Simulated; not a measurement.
# Inequivalent k-points of a Γ-centred 6×6×6 mesh for B₂O₃ in space group Cmc2₁

## Problem

Cmc2₁ is the space group of the high-pressure form of boron oxide, B₂O₃-II, whose primitive cell holds 10 atoms. A band-structure program samples the Brillouin zone of this cell on a Γ-centred mesh, but it solves for the electrons only at points that symmetry does not relate to one another. The number of such points largely sets the computing time, and it can be found before the run is started.

The point group is mm2: the identity, a twofold rotation about z, and mirrors normal to x and y. The crystal is non-magnetic and has no inversion centre.

| quantity | symbol | value | unit | origin |
| --- | --- | --- | --- | --- |
| divisions along reciprocal vector 1 | n_1 | 6 | – | setting of the run |
| divisions along reciprocal vector 2 | n_2 | 6 | – | setting of the run |
| divisions along reciprocal vector 3 | n_3 | 6 | – | setting of the run |
| order of the point group | ∣P∣ | 4 | – | from the space group |
| order of the group acting on k (point group with k → −k added) | ∣G∣ | 8 | – | from the space group |
| mesh points with k ≡ −k | F(I) | 8 | – | 2 for each even division and 1 for each odd one, multiplied |

(a) Show which k-points must have the same energies, and find the group G that acts on k.

(b) Estimate the number of inequivalent points by a simple division, and say on which side of the true number the estimate must lie.

(c) Derive an exact counting rule and apply it to this mesh.

(d) Find the saving against the full mesh, and the number of points left if a distortion removes every spatial symmetry but keeps time reversal.

## Solution

### (a) Which k-points share their energies

Let ψ be a Bloch state of energy E_n(k), so that for every lattice vector a

ψ(r + a) = exp(ik·a) ψ(r).

A space-group operation, made of a point part R and a translation t, commutes with the Hamiltonian. The transformed state φ(r) = ψ(R⁻¹(r − t)) therefore has the same energy. Since R⁻¹a is also a lattice vector,

φ(r + a) = exp(ik·R⁻¹a) φ(r) = exp(i(Rk)·a) φ(r).

So φ belongs to Rk, and E_n(Rk) = E_n(k). The translation t has dropped out: the screw axis acts on k as a plain rotation and the glide plane as a plain mirror.

Without spin–orbit coupling the Hamiltonian is real, so ψ* has the same energy as ψ and belongs to −k. With the coupling, time reversal also flips the spin, and E_n(−k) = E_n(k) still holds.

Adding k → −k to mm2 doubles the group to mmm, with ∣G∣ = 8. The new members are the inversion I, the mirror σ(z), and the twofold rotations C₂(x) and C₂(y). None of these is a symmetry of the crystal itself; σ(z), for instance, is the rotation C₂(z) combined with time reversal.

### (b) The estimate by division

The mesh has

N = n₁n₂n₃ = 6 × 6 × 6 = 216 points.

A general point has ∣G∣ distinct images, itself included. If all points were general, the count would be

N/∣G∣ = 216/8 = 27.0.

No point has more than ∣G∣ images, so this is a lower bound.

### (c) Counting by fixed points

The mesh consists of all k for which 6k is a reciprocal-lattice vector. Every R maps the reciprocal lattice onto itself, and hence the mesh too. Points that differ by a reciprocal-lattice vector are the same point, which is written ≡.

Count the pairs (R, k) with Rk ≡ k in two ways. Summed over operations, their number is Σ F(R), where F(R) is the number of points that R leaves in place. Summed over points, it is Σ ∣G_k∣, where G_k is the set of operations that leave k in place.

Two operations R and R′ send k to the same image exactly when R⁻¹R′ is in G_k. Each image is thus reached ∣G_k∣ times, and k has ∣G∣/∣G_k∣ distinct images. One complete set of images then contributes

(∣G∣/∣G_k∣) × ∣G_k∣ = ∣G∣

to the sum over points. With N_irr such sets,

N_irr = (1/∣G∣) Σ F(R),

which is Burnside's lemma.

To find F(R), take the primitive vectors of the C-centred lattice as a₁ = (a/2, −b/2, 0), a₂ = (a/2, b/2, 0) and a₃ = (0, 0, c). A mesh point is

k = (j₁b₁ + j₂b₂ + j₃b₃)/6,

with integers j counted modulo 6. Reversing k_y exchanges j₁ and j₂; reversing k_x exchanges them and changes both signs; reversing k_z changes the sign of j₃. A condition j ≡ −j has the two solutions 0 and 3. The fixed points are then:

- identity: all points, 216
- σ(z): j₃ = 0 or 3, giving 6 × 6 × 2 = 72
- σ(y): j₁ ≡ j₂, and σ(x): j₁ ≡ −j₂, each giving 6 × 6 = 36
- C₂(z): j₁ and j₂ each 0 or 3, giving 2 × 2 × 6 = 24
- C₂(x) and C₂(y): the condition of σ(y) or σ(x), with j₃ = 0 or 3, each giving 6 × 2 = 12
- I: every j is 0 or 3, giving 2 × 2 × 2 = 8

operations of G on this mesh, gathered by kind and by the number of mesh points that each leaves in place (from the rotation matrices in the basis of the cell: F counts the solutions of (Rᵀ − 1)k = integer vector on the mesh):

| kind of operation | number of operations | fixed points F of each | product |
| --- | --- | --- | --- |
| identity | 1 | 216 | 216 |
| mirror | 1 | 72 | 72 |
| mirror | 2 | 36 | 72 |
| twofold rotation | 1 | 24 | 24 |
| twofold rotation | 2 | 12 | 24 |
| inversion | 1 | 8 | 8 |

The last column adds up to

Σ F(R) = 216 + 72 + 72 + 24 + 24 + 8 = 416,

and therefore

N_irr = 416/8 = 52.

The mirrors make up most of the excess over the simple division: together they add 72 + 72 to the sum, against 24 + 24 from the rotations and 8 from the inversion. The largest single share comes from σ(z), which fixes both the plane through Γ and the zone face at j₃ = 3.

### (d) The saving, and what a distortion costs

The saving against the full mesh is

N/N_irr = 216/52 = 4.15,

and the share of the ideal eightfold saving is

η = 4.15/8 = 0.52.

For any even number n of divisions along all three vectors, the same conditions give

Σ F(R) = n³ + 4n² + 8n + 8.

Since η = n³/Σ F(R), it approaches 1 − 4/n on dense meshes. The ideal saving is thus reached only slowly.

If only k → −k survives, the group has two members, and the lemma gives

N_TR = (N + F(I))/2 = (216 + 8)/2 = 112.

A displaced atom or a low-symmetry strain can raise the count this far. If the equality of k and −k is lost as well, as can happen in a magnetic order with spin–orbit coupling, all N points may be needed.

### Comparison with the program's count

The reference is the number of points to which the unnamed program reduced this mesh in a PBE0 calculation. The starting structure came from the Materials Project.

| quantity | by hand | reference | unit | hand value less reference |
| --- | --- | --- | --- | --- |
| irreducible k-points, against the number that the program reduced the mesh to | 52 | 52 (a) | – | 0 |
| rough estimate, against the same number | 27.0 | 52 (a) | – | −25.0 (−48 %) |

(a) Full calculation: unnamed code, DFT, PBE0, plane waves, PAW; PAW set soft_1.

The exact count agrees, as it should, because the program solves the same counting problem. The agreement does show that the program used the whole group. The mesh contains general points with eight images, and leaving out any operations would split those sets and raise the count. It says nothing about the quality of PBE0, since neither the functional nor the cell lengths enter.

The simple division misses nearly half of the points, and a computing time planned from it would be too short by about the same share. In PBE0 the exchange term couples each k-point to the whole mesh, so the time is close to proportional to N_irr only while the mesh is kept fixed.

### A neighbouring quantity

The same lemma gives the number of inequivalent atoms in the cell, if the space-group operations act on the atomic positions instead of on k. Time reversal then plays no part, and the fractional translations must be kept. An atom on the true mirror plane is left in place by the mirror, but the screw axis and the glide plane leave no atom in place, because each also shifts it by half a lattice vector along z.

Measured cost: 69 s on 1 × NVIDIA H100 80GB HBM3 (shared by up to 6 runs) with 3 threads of AMD EPYC 7R13 (Zen 3), shared host (SCF and bands, PBE0, B2O3, 10 atoms, k-mesh 6×6×6, cutoff 420 eV).
